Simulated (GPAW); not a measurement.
**AlAs: what the settings do to the optical spectrum**

How far do the settings move the optical read-outs of AlAs?

Main program and level: GPAW 26.7.0; DFT, PBE, plane-wave PAW (GPAW data sets), scalar-relativistic, RPA, optical limit.

Most raw output is cut from this account.

### Step 1. The structure

The structure is cubic, space group F-43m (No. 216). The conventional cell has a = 5.661 Å, b = 5.661 Å, c = 5.661 Å, α = 90.00°, β = 90.00°, γ = 90.00°. Nearest to As lie 4 Al at 2.45 Å. Al has 4 As at 2.45 Å nearest. Farther neighbours are not listed.

Structure file:

```xyz
2
Lattice="0.0000 2.8304 2.8304 2.8304 0.0000 2.8304 2.8304 2.8304 0.0000" Properties=species:S:1:pos:R:3 pbc="T T T"
As    4.2456    4.2456    4.2456
Al    0.0000    0.0000    0.0000
```

### Step 2. Bands for the response

The response needs many more empty bands than the density does.

This step: DFT, PBE, plane-wave PAW (GPAW data sets), scalar-relativistic, bands at fixed density (GPAW 26.7.0).

File nscf.py:

```python
from ase.dft.bandgap import bandgap
from gpaw import GPAW, FermiDirac

calc = GPAW('gs.gpw').fixed_density(kpts={'size': (13, 13, 13), 'gamma': True}, nbands=37, convergence={'bands': 31},
                                    occupations=FermiDirac(0.001), txt='nscf.txt')
print('gap (eV)', bandgap(calc, output=None)[0])
print('direct gap (eV)', bandgap(calc, direct=True, output=None)[0])
print('top band over the Fermi level (eV)', min(calc.get_eigenvalues(kpt=k)[30] for k in range(len(calc.get_ibz_k_points()))) - calc.get_fermi_level())
calc.write('full.gpw', mode='all')
```

Started as:

```
> OMP_NUM_THREADS=1 python nscf.py
```

Wall time 1.9 min (1 thread of Arm Neoverse V1, shared host); peak memory 0.23 GiB.

This step gave:

- gap on the k-mesh: 1.464 eV
- direct gap on the mesh: 2.063 eV

### Step 3. Dielectric function, RPA

Local fields let the induced charge screen the field inside the cell, which as a rule lowers ε, most along directions where the density is uneven.

This step: DFT, PBE, plane-wave PAW (GPAW data sets), scalar-relativistic, RPA, optical limit (GPAW 26.7.0).

File df.py:

```python
from gpaw.response.df import DielectricFunction

df = DielectricFunction('full.gpw', frequencies={'type': 'nonlinear', 'domega0': 0.03, 'omega2': 8},
                        ecut=70,
                        eta=0.12,
                        nbands=31,
                        txt='df.txt')
for direction in ['x']:
    df.get_dielectric_function(xc='RPA', direction=direction, filename=f'df_{direction}.csv')
```

Started as:

```
> OMP_NUM_THREADS=1 python df.py
```

Wall time 9.9 s (1 thread); peak memory 0.28 GiB.

Read-outs, printed or worked out from the files:

| Quantity | Value |
| --- | --- |
| electronic dielectric constant ε∞, mean over x, y and z (by symmetry where fewer were run) | 8.547 |
| main peak of Im epsilon, first axis | 4.197 eV |

Values under the direct gap are tails of Lorentzian lines. Table of Im ε, E ∥ x by photon energy; read off at these points:

| photon energy (eV) | Im ε, E ∥ x |
| --- | --- |
| 0.000 | 0 |
| 0.250 | 0.0246 |
| 0.500 | 0.0505 |
| 0.750 | 0.0795 |
| 1.000 | 0.114 |
| 1.250 | 0.158 |
| 1.500 | 0.220 |
| 1.750 | 0.331 |
| 2.000 | 0.725 |
| 2.250 | 0.767 |
| 2.500 | 1.62 |
| 2.750 | 2.37 |
| 3.000 | 6.83 |
| 3.250 | 6.45 |
| 3.500 | 9.31 |
| 3.750 | 11.6 |
| 4.000 | 16.7 |
| 4.200 | 25.7 |
| 4.250 | 24.5 |
| 4.500 | 15.0 |
| 4.750 | 18.6 |
| 5.000 | 12.5 |
| 5.250 | 9.40 |
| 5.500 | 10.3 |
| 5.750 | 7.86 |
| 6.000 | 6.68 |
| 6.250 | 8.04 |
| 6.500 | 5.93 |
| 6.750 | 4.62 |
| 7.000 | 4.34 |
| 7.250 | 4.04 |
| 7.500 | 3.30 |
| 7.750 | 2.71 |
| 8.000 | 2.94 |
| 8.250 | 3.09 |
| 8.500 | 2.23 |
| 8.750 | 2.12 |
| 9.000 | 2.23 |
| 9.250 | 1.86 |
| 9.500 | 1.77 |
| 9.750 | 1.49 |
| 10.000 | 1.47 |
| 10.250 | 1.37 |
| 10.500 | 1.21 |
| 10.750 | 1.11 |
| 11.000 | 0.966 |
| 11.250 | 0.818 |
| 11.500 | 0.664 |
| 11.750 | 0.691 |
| 12.000 | 0.720 |
| 12.250 | 0.490 |
| 12.500 | 0.534 |
| 12.750 | 0.529 |
| 13.000 | 0.412 |
| 13.250 | 0.384 |
| 13.500 | 0.381 |
| 13.750 | 0.353 |

### Step 4. Scissors of 0.25 eV

The gap is opened by hand; the transitions move up and the static response falls.

df.py: that of step 3 with these lines changed.

```diff
@@ -6,2 +6,3 @@
                         nbands=31,
+                        eshift=0.25,
                         txt='df.txt')
```

Started as:

```
> OMP_NUM_THREADS=1 python df.py
```

The job ended after 9.9 s (1 thread; peak memory 0.28 GiB).

Read-outs, printed or worked out from the files:

| Quantity | Value |
| --- | --- |
| electronic dielectric constant ε∞, mean over x, y and z (by symmetry where fewer were run) | 8.169 |
| main peak of Im epsilon, first axis | 4.450 eV |

The runs together. The Im ε by photon energy; read off at these points:

| photon energy (eV) | base run | scissors of 0.25 eV |
| --- | --- | --- |
| 0.00 | 0 | 0 |
| 0.50 | 0.0505 | 0.0417 |
| 1.00 | 0.114 | 0.0921 |
| 1.50 | 0.220 | 0.167 |
| 2.00 | 0.725 | 0.339 |
| 2.50 | 1.62 | 0.774 |
| 3.00 | 6.83 | 2.38 |
| 3.50 | 9.31 | 6.46 |
| 4.00 | 16.7 | 11.6 |
| 4.20 | 25.7 | 14.5 |
| 4.50 | 15.0 | 24.4 |
| 4.75 | 18.6 | 15.0 |
| 5.00 | 12.5 | 18.6 |
| 5.50 | 10.3 | 9.42 |
| 6.00 | 6.68 | 7.88 |
| 6.50 | 5.93 | 8.06 |
| 7.00 | 4.34 | 4.65 |
| 7.50 | 3.30 | 4.06 |
| 8.00 | 2.94 | 2.72 |
| 8.50 | 2.23 | 3.11 |
| 9.00 | 2.23 | 2.13 |
| 9.50 | 1.77 | 1.87 |
| 10.00 | 1.47 | 1.50 |
| 10.50 | 1.21 | 1.38 |
| 11.00 | 0.966 | 1.12 |
| 11.50 | 0.664 | 0.829 |
| 12.00 | 0.720 | 0.696 |
| 12.50 | 0.534 | 0.492 |
| 13.00 | 0.412 | 0.533 |
| 13.50 | 0.381 | 0.387 |

ε∞ goes from 8.55 to 8.17 and the main peak goes from 4.20 to 4.45 eV, at about the same cost with the bands' step included (this step alone took 9.9 s, against 9.9 s).

### Step 5. Scissors of 0.5 eV

A scissors shift moves all empty bands up rigidly, as a cheap stand-in for the quasiparticle correction.

df.py: that of step 4 with these lines changed.

```diff
@@ -6,3 +6,3 @@
                         nbands=31,
-                        eshift=0.25,
+                        eshift=0.5,
                         txt='df.txt')
```

Started as:

```
> OMP_NUM_THREADS=1 python df.py
```

Elapsed: 10 s, on 1 thread; peak memory 0.28 GiB.

Numbers from this step:

```
electronic dielectric constant ε∞, mean over x, y and z (by symmetry where fewer were run) : 7.828
main peak of Im epsilon, first axis                                                        : 4.698 eV
```

The runs together. Table of Im ε by photon energy; read off at these points:

| photon energy (eV) | base run | scissors of 0.5 eV |
| --- | --- | --- |
| 0.00 | 0 | 0 |
| 0.50 | 0.0505 | 0.0350 |
| 1.00 | 0.114 | 0.0761 |
| 1.50 | 0.220 | 0.133 |
| 2.00 | 0.725 | 0.235 |
| 2.50 | 1.62 | 0.738 |
| 3.00 | 6.83 | 1.63 |
| 3.50 | 9.31 | 6.87 |
| 4.00 | 16.7 | 9.32 |
| 4.20 | 25.7 | 11.2 |
| 4.50 | 15.0 | 16.7 |
| 4.70 | 17.9 | 25.7 |
| 4.75 | 18.6 | 24.5 |
| 5.00 | 12.5 | 15.1 |
| 5.50 | 10.3 | 12.6 |
| 6.00 | 6.68 | 10.4 |
| 6.50 | 5.93 | 6.68 |
| 7.00 | 4.34 | 6.00 |
| 7.50 | 3.30 | 4.39 |
| 8.00 | 2.94 | 3.33 |
| 8.50 | 2.23 | 2.96 |
| 9.00 | 2.23 | 2.26 |
| 9.50 | 1.77 | 2.27 |
| 10.00 | 1.47 | 1.79 |
| 10.50 | 1.21 | 1.49 |
| 11.00 | 0.966 | 1.23 |
| 11.50 | 0.664 | 0.977 |
| 12.00 | 0.720 | 0.672 |
| 12.50 | 0.534 | 0.734 |
| 13.00 | 0.412 | 0.541 |
| 13.50 | 0.381 | 0.420 |

ε∞ goes from 8.55 to 7.83 and the main peak goes from 4.20 to 4.70 eV, at about the same cost with the bands' step included (this step alone took 10 s, against 9.9 s).

### Step 6. Scissors of 0.75 eV

df.py: that of step 5 with these lines changed.

```diff
@@ -6,3 +6,3 @@
                         nbands=31,
-                        eshift=0.5,
+                        eshift=0.75,
                         txt='df.txt')
```

Started as:

```
> OMP_NUM_THREADS=1 python df.py
```

Wall time 10 s (1 thread); peak memory 0.28 GiB.

Read-outs, printed or worked out from the files:

| Item | Value |
| --- | --- |
| electronic dielectric constant ε∞, mean over x, y and z (by symmetry where fewer were run) | 7.523 |
| main peak of Im epsilon, first axis | 4.949 eV |

The runs together. Im ε against photon energy; read off at these points:

| photon energy (eV) | base run | scissors of 0.75 eV |
| --- | --- | --- |
| 0.000 | 0 | 0 |
| 0.250 | 0.0246 | 0.0146 |
| 0.500 | 0.0505 | 0.0297 |
| 0.750 | 0.0795 | 0.0459 |
| 1.000 | 0.114 | 0.0638 |
| 1.250 | 0.158 | 0.0845 |
| 1.500 | 0.220 | 0.109 |
| 1.750 | 0.331 | 0.140 |
| 2.000 | 0.725 | 0.181 |
| 2.250 | 0.767 | 0.241 |
| 2.500 | 1.62 | 0.350 |
| 2.750 | 2.37 | 0.742 |
| 3.000 | 6.83 | 0.786 |
| 3.250 | 6.45 | 1.64 |
| 3.500 | 9.31 | 2.39 |
| 3.750 | 11.6 | 6.86 |
| 4.000 | 16.7 | 6.50 |
| 4.200 | 25.7 | 9.51 |
| 4.250 | 24.5 | 9.33 |
| 4.500 | 15.0 | 11.6 |
| 4.750 | 18.6 | 16.7 |
| 4.934 | 14.1 | 25.6 |
| 5.000 | 12.5 | 24.5 |
| 5.250 | 9.40 | 15.1 |
| 5.500 | 10.3 | 18.6 |
| 5.750 | 7.86 | 12.6 |
| 6.000 | 6.68 | 9.47 |
| 6.250 | 8.04 | 10.4 |
| 6.500 | 5.93 | 7.93 |
| 6.750 | 4.62 | 6.74 |
| 7.000 | 4.34 | 8.11 |
| 7.250 | 4.04 | 6.01 |
| 7.500 | 3.30 | 4.68 |
| 7.750 | 2.71 | 4.38 |
| 8.000 | 2.94 | 4.09 |
| 8.250 | 3.09 | 3.35 |
| 8.500 | 2.23 | 2.74 |
| 8.750 | 2.12 | 2.97 |
| 9.000 | 2.23 | 3.13 |
| 9.250 | 1.86 | 2.27 |
| 9.500 | 1.77 | 2.16 |
| 9.750 | 1.49 | 2.28 |
| 10.000 | 1.47 | 1.89 |
| 10.250 | 1.37 | 1.80 |
| 10.500 | 1.21 | 1.52 |
| 10.750 | 1.11 | 1.49 |
| 11.000 | 0.966 | 1.39 |
| 11.250 | 0.818 | 1.24 |
| 11.500 | 0.664 | 1.14 |
| 11.750 | 0.691 | 0.986 |
| 12.000 | 0.720 | 0.841 |
| 12.250 | 0.490 | 0.676 |
| 12.500 | 0.534 | 0.708 |
| 12.750 | 0.529 | 0.740 |
| 13.000 | 0.412 | 0.499 |
| 13.250 | 0.384 | 0.545 |
| 13.500 | 0.381 | 0.538 |
| 13.750 | 0.353 | 0.424 |

ε∞ goes from 8.55 to 7.52 and the main peak goes from 4.20 to 4.95 eV, at about the same cost with the bands' step included (this step alone took 10 s, against 9.9 s).

### Step 7. Scissors of 1 eV

df.py: that of step 6 with these lines changed.

```diff
@@ -6,3 +6,3 @@
                         nbands=31,
-                        eshift=0.75,
+                        eshift=1,
                         txt='df.txt')
```

Started as:

```
> OMP_NUM_THREADS=1 python df.py
```

Run time: 11 s. Hardware: 1 thread; peak memory 0.28 GiB.

Numbers from this step:

| Property | Result |
| --- | --- |
| electronic dielectric constant ε∞, mean over x, y and z (by symmetry where fewer were run) | 7.247 |
| main peak of Im epsilon, first axis | 5.200 eV |

The runs together. Im ε against photon energy; read off at these points:

| photon energy (eV) | base run | scissors of 1 eV |
| --- | --- | --- |
| 0.00 | 0 | 0 |
| 0.50 | 0.0505 | 0.0255 |
| 1.00 | 0.114 | 0.0543 |
| 1.50 | 0.220 | 0.0911 |
| 2.00 | 0.725 | 0.145 |
| 2.50 | 1.62 | 0.245 |
| 3.00 | 6.83 | 0.747 |
| 3.50 | 9.31 | 1.64 |
| 4.00 | 16.7 | 6.83 |
| 4.20 | 25.7 | 6.11 |
| 4.50 | 15.0 | 9.37 |
| 4.75 | 18.6 | 11.6 |
| 5.00 | 12.5 | 16.8 |
| 5.22 | 9.56 | 25.6 |
| 5.50 | 10.3 | 15.2 |
| 6.00 | 6.68 | 12.6 |
| 6.50 | 5.93 | 10.4 |
| 7.00 | 4.34 | 6.72 |
| 7.50 | 3.30 | 6.03 |
| 8.00 | 2.94 | 4.38 |
| 8.50 | 2.23 | 3.36 |
| 9.00 | 2.23 | 2.99 |
| 9.50 | 1.77 | 2.28 |
| 10.00 | 1.47 | 2.27 |
| 10.50 | 1.21 | 1.81 |
| 11.00 | 0.966 | 1.50 |
| 11.50 | 0.664 | 1.25 |
| 12.00 | 0.720 | 0.993 |
| 12.50 | 0.534 | 0.680 |
| 13.00 | 0.412 | 0.745 |
| 13.50 | 0.381 | 0.550 |

ε∞ goes from 8.55 to 7.25 and the main peak goes from 4.20 to 5.20 eV, at about the same cost with the bands' step included (this step alone took 11 s, against 9.9 s).

### Step 8. Scissors of 1.5 eV

df.py: that of step 7 with these lines changed.

```diff
@@ -6,3 +6,3 @@
                         nbands=31,
-                        eshift=1,
+                        eshift=1.5,
                         txt='df.txt')
```

Started as:

```
> OMP_NUM_THREADS=1 python df.py
```

Wall time 11 s (1 thread); peak memory 0.28 GiB.

Numbers from this step:

| Item | Value |
| --- | --- |
| electronic dielectric constant ε∞, mean over x, y and z (by symmetry where fewer were run) | 6.761 |
| main peak of Im epsilon, first axis | 5.699 eV |

The runs together. Im ε against photon energy; read off at these points:

| photon energy (eV) | base run | scissors of 1.5 eV |
| --- | --- | --- |
| 0.00 | 0 | 0 |
| 0.50 | 0.0505 | 0.0192 |
| 1.00 | 0.114 | 0.0404 |
| 1.50 | 0.220 | 0.0661 |
| 2.00 | 0.725 | 0.101 |
| 2.50 | 1.62 | 0.154 |
| 3.00 | 6.83 | 0.252 |
| 3.50 | 9.31 | 0.754 |
| 4.00 | 16.7 | 1.65 |
| 4.20 | 25.7 | 2.34 |
| 4.50 | 15.0 | 6.85 |
| 4.75 | 18.6 | 6.49 |
| 5.00 | 12.5 | 9.39 |
| 5.50 | 10.3 | 16.8 |
| 5.71 | 8.31 | 25.7 |
| 6.00 | 6.68 | 15.2 |
| 6.50 | 5.93 | 12.6 |
| 7.00 | 4.34 | 10.4 |
| 7.50 | 3.30 | 6.75 |
| 8.00 | 2.94 | 6.08 |
| 8.50 | 2.23 | 4.42 |
| 9.00 | 2.23 | 3.38 |
| 9.50 | 1.77 | 3.00 |
| 10.00 | 1.47 | 2.30 |
| 10.50 | 1.21 | 2.29 |
| 11.00 | 0.966 | 1.82 |
| 11.50 | 0.664 | 1.51 |
| 12.00 | 0.720 | 1.26 |
| 12.50 | 0.534 | 1.00 |
| 13.00 | 0.412 | 0.689 |
| 13.50 | 0.381 | 0.749 |

ε∞ goes from 8.55 to 6.76 and the main peak goes from 4.20 to 5.70 eV, at about the same cost with the bands' step included (this step alone took 11 s, against 9.9 s).

### Step 9. Cost and result

Times include the step that made the bands; memory is that of the last step alone.

Times are for 1 thread of Arm Neoverse V1, shared host. The runs compared:

| no. | run | electronic dielectric constant ε∞, mean over x, y and z (by symmetry where fewer were run) | main peak of Im epsilon, first axis (eV) | time | memory (GiB) |
| --- | --- | --- | --- | --- | --- |
| 1 | dielectric function, RPA | 8.547 | 4.197 | 2 min | 0.28 |
| 2 | scissors of 0.25 eV | 8.169 | 4.450 | 2 min | 0.28 |
| 3 | scissors of 0.5 eV | 7.828 | 4.698 | 2 min | 0.28 |
| 4 | scissors of 0.75 eV | 7.523 | 4.949 | 2 min | 0.28 |
| 5 | scissors of 1 eV | 7.247 | 5.200 | 2 min | 0.28 |
| 6 | scissors of 1.5 eV | 6.761 | 5.699 | 2.1 min | 0.28 |

### Step 10. Summary of results

```
electronic dielectric constant ε∞, mean over x, y and z (by symmetry where fewer were run) (RPA) : 8.55
main peak of Im epsilon, first axis                                                              : 4.20 eV
```

ε∞ moves most in “scissors of 1.5 eV” (-21 %), “scissors of 1 eV” (-15 %) and “scissors of 0.75 eV” (-12 %). On the mesh the gap is 1.46 eV and the least direct gap 2.06 eV, so on this mesh the band edges lie at different points. Across the runs of step 9 the electronic dielectric constant ε∞, mean over x, y and z (by symmetry where fewer were run) runs from 6.76 (scissors of 1.5 eV) to 8.55 (dielectric function, RPA). Excitons and phonon-assisted transitions are missing; PBE gaps are as a rule too small, which pulls the onset down and ε∞ up. The sum runs over mesh points, so small or evenly spaced maxima can still be ripples of the mesh.

[Machine, clock and banner lines and Python warnings are left out of the logs.]

[Logs are printed without paths, hosts, clocks, repeated set-up lines and the standing remarks that a program may print on its own settings, such as how far it seeks lower states.]

[Hosts, paths, dates, database ids (printed as entryN), source tags and the programs' standing remarks are cut or masked in the printed files.]
